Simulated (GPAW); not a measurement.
# N K-edge XANES of N on a B site in SiB6, part 3 of 3

Aim: near-edge spectra at the defect, next to it and farther off in N on a B site in SiB6.

GPAW 26.7.0; X-ray absorption from dipole matrix elements to empty bands, plane-wave PAW PBE.

So far. Step 5 (Spectrum with XCH, N atom 5): Main maxima below 22 eV (height): 2.1 eV (1.38), 3.7 eV (1.79), 5.1 eV (1.87), 7.3 eV (1.51) and 21.0 eV (0.44). A K edge sees empty p states on the absorber. Step 5 (Spectrum with XCH, N atom 5): The total-energy difference is 408.38 eV. One term is added: -7.82 eV, since the hole is spin-paired here and a spin-polarised one costs that much less in the free atom (computed apart). The photon energy is then 400.56 eV.

### Step 7. Spectrum with XCH, B atom 17

The holes are 7.2 Å apart. The excited electron is kept in the cell, where it fills the lowest empty states and screens the hole. After the field has converged, empty bands are computed with the density fixed and the dipole matrix elements are summed.

The absorber has 1 B at 1.66 Å, 1 N at 1.68 Å, 1 B at 1.73 Å and 2 B at 1.74 Å (5-fold; 1.7 Å from the defect atom).

xas.py reads:

```python
import numpy as np
from ase import Atoms
from ase.parallel import parprint, paropen
from gpaw import GPAW, PW, FermiDirac, Mixer, MixerDif, setup_paths
from gpaw.test import gen
setup_paths.insert(0, '.')
gen('B', name='fch1s', xcname='PBE', corehole=(1, 0, 1), write_xml=True)
from gpaw.mpi import world
world.barrier()

atoms = Atoms('Si4NB23',
    cell=[[4.13, 4.13, 4.13],
     [-4.13, 4.13, -4.13],
     [-4.13, -4.13, 4.13]],
    scaled_positions=[[0.9533567, 0, 0.8713054],
     [0.9536696, 0.582358, 0.4536377],
     [0.3713078, 0, 0.4533103],
     [0.3713117, 0.417642, 0.8712798],
     [0.6554864, 0, 0.1555099],
     [0.6755407, 0.5000006, 0.6755531],
     [0.1590808, 0, 0.6590785],
     [0.1755401, 0.4999994, 0.1755525],
     [0.3709446, 0, 0.8709649],
     [0.373918, 0.500003, 0.3739298],
     [0.8429575, 0, 0.3429816],
     [0.873915, 0.499997, 0.8739268],
     [0.6673868, 0.1493756, 0.0180295],
     [0.6687426, 0.6486573, 0.52009],
     [0.1433541, 0.1512471, 0.4920847],
     [0.175415, 0.6500471, 0.0253971],
     [0.5180112, 0.8506244, 0.8686539],
     [0.5253679, 0.3499529, 0.3753499],
     [0.992107, 0.8487529, 0.3408376],
     [0.0200853, 0.3513427, 0.8714327],
     [0.3686256, 0.850625, 0.0180271],
     [0.3714084, 0.3513421, 0.5200936],
     [0.8408223, 0.8487473, 0.4921191],
     [0.87533, 0.3499529, 0.0253865],
     [0.5180006, 0.149375, 0.1674021],
     [0.5253771, 0.6500471, 0.6754336],
     [0.992075, 0.1512527, 0.6433718],
     [0.0200663, 0.6486579, 0.1687515]],
    pbc=True)
atoms.calc = calc = GPAW(legacy_gpaw=True, mode=PW(450, force_complex_dtype=True), xc='PBE', setups={16: 'fch1s'},
    kpts={'size': (3, 3, 3), 'gamma': True}, occupations=FermiDirac(0.1),
    charge=-1, mixer=Mixer(0.1, 5, 50), maxiter=150,
    convergence={'density': 0.0001, 'eigenstates': 1e-6}, txt='scf.txt')
energy = atoms.get_potential_energy() + calc.get_reference_energy()
ef = calc.get_fermi_level()
out = dict(energy=energy, fermi=ef, forces=atoms.get_forces().tolist())
parprint(f'all-electron energy {energy:.4f} eV, Fermi level {ef:.4f} eV')
ev = np.array([[calc.get_eigenvalues(k, s) for k in range(len(calc.get_ibz_k_points()))] for s in range(calc.get_number_of_spins())])
out['homo'], out['lumo'], out['counts'] = ev[ev < ef].max(), ev[ev > ef].min(), sorted(set((ev < ef).sum((0, 2)).tolist()))
out['filled'] = (ev[:, 0] < ef).sum(1).tolist()

from ase.units import Ha
from gpaw.xas import dipole_matrix_elements
nb = int(calc.get_number_of_electrons() / 2) + 133
top, nb = nb, nb + 8 + nb // 12
nscf = calc.fixed_density(kpts={'size': (4, 4, 4), 'gamma': True}, nbands=nb,
    convergence={'bands': top, 'eigenstates': 5e-3}, maxiter=60, txt='nscf.txt')
cell = atoms.cell.array
ops = [cell.T @ U.T @ np.linalg.inv(cell.T) for U in nscf.wfs.kd.symmetry.op_scc]
E = np.arange(-6, 28, 0.1)
fwhm = np.interp(E, [4, 25], [0.9, 3.5])
Y, X, zero, highest = 0, 0, 1e9, 1e9
for spin in range(nscf.get_number_of_spins()):
    wfs = nscf.wfs
    mine = wfs.bd.get_slice()  # this rank's bands
    A = dipole_matrix_elements(wfs.setups[16])
    eps = np.zeros((wfs.kd.nibzkpts, nb))
    d = np.zeros((3, A.shape[1], wfs.kd.nibzkpts, nb), complex)
    for kpt in wfs.kpt_u:
        if kpt.s == spin and 16 in kpt.P_ani:
            eps[kpt.k, mine] = kpt.eps_n * Ha
            d[:, :, kpt.k, mine] = (kpt.weight * wfs.nspins / 2) ** 0.5 * np.inner(A, kpt.P_ani[16])
    world.sum(eps)
    world.sum(d)
    T = np.einsum('amkn,bmkn->abkn', d, d.conj()).real
    T = sum(np.einsum('ai,ijkn,bj->abkn', R, T, R) for R in ops) / len(ops)
    empty = eps > ef
    zero, highest = min(zero, eps[empty].min()), min(highest, eps[:, top - 1].min())
    lines = [(eps, T, empty)] if spin == 0 else lines + [(eps, T, empty)]
for eps, T, empty in lines:
    f = np.einsum('aakn->akn', T).reshape(3, -1)
    x = eps.ravel() - zero
    w = np.interp(x, E, fwhm) / 2.35482
    g = np.exp(-0.5 * ((E[:, None] - x) / w) ** 2) / (w * (2 * np.pi) ** 0.5)
    Y = Y + (f * empty.ravel()) @ g.T
    X = X + (f * ~empty.ravel()) @ g.T
out.update(E=E.round(2).tolist(), xas=Y.tolist(), xes=X.tolist(), zero=zero, valid=highest - zero, nk=len(eps), nb=nb)
for i in range(0, len(E), 10):
    parprint(f'{E[i]:7.2f}', *(f'{v:10.3e}' for v in Y[:, i]))
import json
with paropen('out.json', 'w') as f:
    json.dump(out, f)
```

Command:

```console
$ OMP_NUM_THREADS=1 mpirun -n 4 gpaw python xas.py
```

Numbers of over 12 decimals in the logs are rounded to 6 here.

Output:

```text
Input parameters:
  charge: -1
  convergence: {density: 0.0001,
                eigenstates: 1e-06}
  kpts: {gamma: True,
         size: (3, 3, 3)}
  maxiter: 150
  mixer: {backend: pulay,
          beta: 0.1,
          method: separate,
          nmaxold: 5,
          weight: 50}
  mode: {ecut: 450.000000,
         force_complex_dtype: True,
         name: pw}
  occupations: {fixmagmom: False,
[...]
*p    :     0.350422
*d    :     0.000000
--------------------------------

Diagonalizing with gridspacing h=0.050

state   all-electron     PAW
-------------------------------
2s:      -0.872538    -0.873275
2p:      -0.649578    -0.650581
*d:                   -0.077574
*f:                   -0.014711
-------------------------------
all-electron energy -48404.2818 eV, Fermi level 6.7917 eV
[...]
26.00  1.515e-04  2.894e-04  2.112e-04
  27.00  1.517e-04  2.743e-04  2.059e-04
[key lines of the parts left out:]
Converged after 18 iterations.
Dipole moment: (9.776825, 9.703626, 4.026327) |e|*Ang
Free energy:   -186.097710
Fermi level: 6.79167
```

Wall time 5.1 min (4 MPI ranks of Arm Neoverse V1, shared host); peak memory 0.71 GiB; 20 min of CPU time.

The B K spectrum, B atom 17, excited-electron core hole (neutral cell) (energy from the lowest empty level; intensity scaled to a mean of 1 over the first 20 eV):

```csv
E (eV),isotropic,ε ∥ x,ε ∥ y,ε ∥ z
-2.0,0.00,0.00,0.00,0.00
-1.4,0.00,0.00,0.00,0.00
-0.8,0.01,0.00,0.01,0.01
-0.2,0.17,0.04,0.29,0.17
0.4,0.61,0.17,0.96,0.70
1.0,1.05,0.35,1.24,1.57
1.6,1.53,0.47,1.32,2.81
2.2,1.65,0.39,1.26,3.30
2.8,1.29,0.38,1.07,2.41
3.4,1.06,0.43,1.06,1.69
4.0,0.96,0.48,0.97,1.44
4.6,0.83,0.44,0.88,1.16
5.2,0.70,0.48,0.74,0.90
5.8,0.73,0.71,0.57,0.90
6.4,0.90,1.14,0.66,0.91
7.0,1.17,1.54,0.97,1.00
7.6,1.34,1.63,1.28,1.10
8.2,1.41,1.61,1.44,1.17
8.8,1.37,1.56,1.35,1.20
9.4,1.27,1.51,1.14,1.17
10.0,1.26,1.53,1.08,1.16
10.6,1.31,1.55,1.21,1.17
11.2,1.31,1.50,1.30,1.14
11.8,1.25,1.43,1.26,1.05
12.4,1.15,1.36,1.17,0.92
13.0,1.08,1.30,1.12,0.81
13.6,1.05,1.28,1.11,0.75
14.2,1.03,1.28,1.09,0.71
14.8,0.97,1.24,1.02,0.64
15.4,0.86,1.15,0.87,0.55
16.0,0.72,1.06,0.67,0.44
16.6,0.61,0.99,0.49,0.35
17.2,0.54,0.93,0.38,0.32
17.8,0.51,0.87,0.32,0.35
18.4,0.51,0.83,0.29,0.42
19.0,0.53,0.83,0.28,0.49
19.6,0.56,0.85,0.27,0.55
20.2,0.56,0.85,0.28,0.56
20.8,0.54,0.80,0.30,0.53
21.4,0.51,0.71,0.32,0.48
22.0,0.47,0.60,0.36,0.44
22.6,0.44,0.49,0.40,0.42
```

Main maxima below 22 eV (height): 2.0 eV (1.70), 8.3 eV (1.41), 10.9 eV (1.32) and 20.1 eV (0.56). 

The total-energy difference is 193.76 eV. One term is added: -5.59 eV, since the hole is spin-paired here and a spin-polarised one costs that much less in the free atom (computed apart). The photon energy is then 188.17 eV. The functional leaves an error of a few eV in such absolute values.

### Step 8. Spectrum with XCH, B atom 27

The holes are 7.2 Å apart. The excited electron is kept in the cell, where it fills the lowest empty states and screens the hole. After the field has converged, empty bands are computed with the density fixed and the dipole matrix elements are summed.

The absorber has 1 B at 1.67 Å, 1 B at 1.75 Å, 2 B at 1.77 Å and 1 B at 1.86 Å (5-fold; 3.0 Å from the defect atom).

Changes to xas.py since step 7:

```diff
@@ -43,3 +43,3 @@
     pbc=True)
-atoms.calc = calc = GPAW(legacy_gpaw=True, mode=PW(450, force_complex_dtype=True), xc='PBE', setups={16: 'fch1s'},
+atoms.calc = calc = GPAW(legacy_gpaw=True, mode=PW(450, force_complex_dtype=True), xc='PBE', setups={26: 'fch1s'},
     kpts={'size': (3, 3, 3), 'gamma': True}, occupations=FermiDirac(0.1),
@@ -69,3 +69,3 @@
     mine = wfs.bd.get_slice()  # this rank's bands
-    A = dipole_matrix_elements(wfs.setups[16])
+    A = dipole_matrix_elements(wfs.setups[26])
     eps = np.zeros((wfs.kd.nibzkpts, nb))
@@ -73,5 +73,5 @@
     for kpt in wfs.kpt_u:
-        if kpt.s == spin and 16 in kpt.P_ani:
+        if kpt.s == spin and 26 in kpt.P_ani:
             eps[kpt.k, mine] = kpt.eps_n * Ha
-            d[:, :, kpt.k, mine] = (kpt.weight * wfs.nspins / 2) ** 0.5 * np.inner(A, kpt.P_ani[16])
+            d[:, :, kpt.k, mine] = (kpt.weight * wfs.nspins / 2) ** 0.5 * np.inner(A, kpt.P_ani[26])
     world.sum(eps)
```

Output:

```text
Input parameters:
  charge: -1
  convergence: {density: 0.0001,
                eigenstates: 1e-06}
  kpts: {gamma: True,
         size: (3, 3, 3)}
  maxiter: 150
  mixer: {backend: pulay,
          beta: 0.1,
          method: separate,
          nmaxold: 5,
          weight: 50}
  mode: {ecut: 450.000000,
         force_complex_dtype: True,
         name: pw}
  occupations: {fixmagmom: False,
[...]
*p    :     0.350422
*d    :     0.000000
--------------------------------

Diagonalizing with gridspacing h=0.050

state   all-electron     PAW
-------------------------------
2s:      -0.872538    -0.873275
2p:      -0.649578    -0.650581
*d:                   -0.077574
*f:                   -0.014711
-------------------------------
all-electron energy -48404.1967 eV, Fermi level 6.7591 eV
[...]
26.00  1.452e-04  1.709e-04  2.007e-04
  27.00  1.439e-04  1.700e-04  1.918e-04
[key lines of the parts left out:]
Converged after 16 iterations.
Dipole moment: (10.000098, 10.070807, 4.253878) |e|*Ang
Free energy:   -186.002930
Fermi level: 6.75908
```

Wall time 5 min (4 MPI ranks); peak memory 0.71 GiB; 20 min of CPU time.

The B K spectrum, B atom 27, excited-electron core hole (neutral cell) (energy from the lowest empty level; intensity scaled to a mean of 1 over the first 20 eV):

```csv
E (eV),isotropic,ε ∥ x,ε ∥ y,ε ∥ z
-2.0,0.00,0.00,0.00,0.00
-1.0,0.00,0.00,0.00,0.00
0.0,0.27,0.11,0.25,0.44
1.0,0.80,0.46,0.68,1.25
2.0,1.19,0.80,1.49,1.29
3.0,1.39,0.60,1.94,1.63
4.0,1.23,0.56,1.37,1.75
5.0,0.72,0.42,1.03,0.70
6.0,0.78,0.73,0.75,0.87
7.0,1.18,1.22,1.16,1.17
8.0,1.47,1.63,1.36,1.41
9.0,1.44,1.56,1.21,1.54
10.0,1.29,1.35,1.21,1.32
11.0,1.25,1.22,1.37,1.16
12.0,1.19,1.29,1.29,1.00
13.0,1.05,1.27,1.09,0.77
14.0,0.95,1.22,0.91,0.70
15.0,0.90,1.31,0.77,0.63
16.0,0.81,1.33,0.59,0.51
17.0,0.68,1.14,0.45,0.45
18.0,0.59,0.88,0.43,0.47
19.0,0.57,0.76,0.43,0.52
20.0,0.58,0.75,0.44,0.56
21.0,0.56,0.70,0.44,0.53
22.0,0.48,0.57,0.42,0.46
23.0,0.41,0.43,0.40,0.41
```

Main maxima below 22 eV (height): 2.6 eV (1.41) and 8.4 eV (1.48). 

The total-energy difference is 193.85 eV. With the free-atom term of -5.59 eV for this edge, the photon energy is 188.26 eV.

### Step 9. Site by site

```csv
atom,surroundings,onset shift (eV),energy of the highest intensity below 16 eV
17,"1 B at 1.66 Å, 1 N at 1.68 Å, 1 B at 1.73 Å and 2 B at 1.74 Å (5-fold; 1.7 Å from the defect atom)",+0.00,2.0
27,"1 B at 1.67 Å, 1 B at 1.75 Å, 2 B at 1.77 Å and 1 B at 1.86 Å (5-fold; 3.0 Å from the defect atom)",+0.09,8.4
```

On one energy scale, from the first site's zero:

```csv
E (eV),atom 17,atom 27
-2.0,0.00,0.00
-1.0,0.00,0.00
0.0,0.30,0.22
1.0,1.05,0.77
2.0,1.70,1.13
3.0,1.21,1.40
4.0,0.96,1.25
5.0,0.73,0.75
6.0,0.77,0.76
7.0,1.17,1.14
8.0,1.39,1.46
9.0,1.34,1.45
10.0,1.26,1.30
11.0,1.32,1.25
12.0,1.21,1.20
13.0,1.08,1.06
14.0,1.04,0.95
15.0,0.93,0.91
16.0,0.72,0.82
17.0,0.56,0.69
18.0,0.51,0.60
19.0,0.53,0.57
20.0,0.56,0.58
21.0,0.53,0.56
22.0,0.47,0.49
23.0,0.43,0.42
```

### Step 10. Outcome

```yaml
absorber_and_edge: N K, atom 5 of the ground-state input (counted from 1)
surroundings: 1 B at 1.55 Å and 4 B at 1.68 Å (5-fold; the defect atom itself)
highest_intensity_below_16_ev: 5.1 eV above the zero, height 1.87
photon_energy_of_the_zero_with_the_added_terms: 400.6 eV (raw 408.4 eV; uncertain by a few eV)
```

In words: The N K edge of atom 5, with 1 B at 1.55 Å and 4 B at 1.68 Å (5-fold; the defect atom itself), has its highest intensity of the first 16 eV at 5.1 eV above the zero, near 406 eV in photon energy (uncertain by a few eV), 1.9 times the mean level of the first 20 eV (Gaussian full width 0.9 eV up to 4 eV, rising linearly to 3.5 eV at 25 eV). The B K spectra of the 2 sites differ in shape by up to 12 % r.m.s. after the best shift, and their zeros spread over 0.09 eV. At the N K edge of atom 5 polarisation matters most near 5.4 eV, where the curves differ by 2.4 on this scale. The cell shows no gap over 0.35 eV; the host's own band filling, the defect's levels or the functional may be the cause. In so small a cell the defects form an ordered array, and no site is far from one. The mesh is coarse (0.27 Å⁻¹ between points), so small maxima may be mesh ripples.

[Banner, clock and machine lines of the logs are left out without a mark of their own.]

[Logs are printed without paths, hosts, clocks, repeated set-up lines and the standing remarks that a program may print on its own settings, such as how far it seeks lower states.]

[Hosts, paths, dates, database ids (printed as entryN), source tags and the programs' standing remarks are cut or masked in the printed files.]

[Lists of maxima count a maximum above −3 eV only where it reaches 4 % of the highest in the window and stands out from its surroundings by 2 % of it (1.5 % where it reaches 55 %); shoulders and weaker maxima are passed over, and of the rest the first, up to two pre-edge ones and the few strongest are named.]
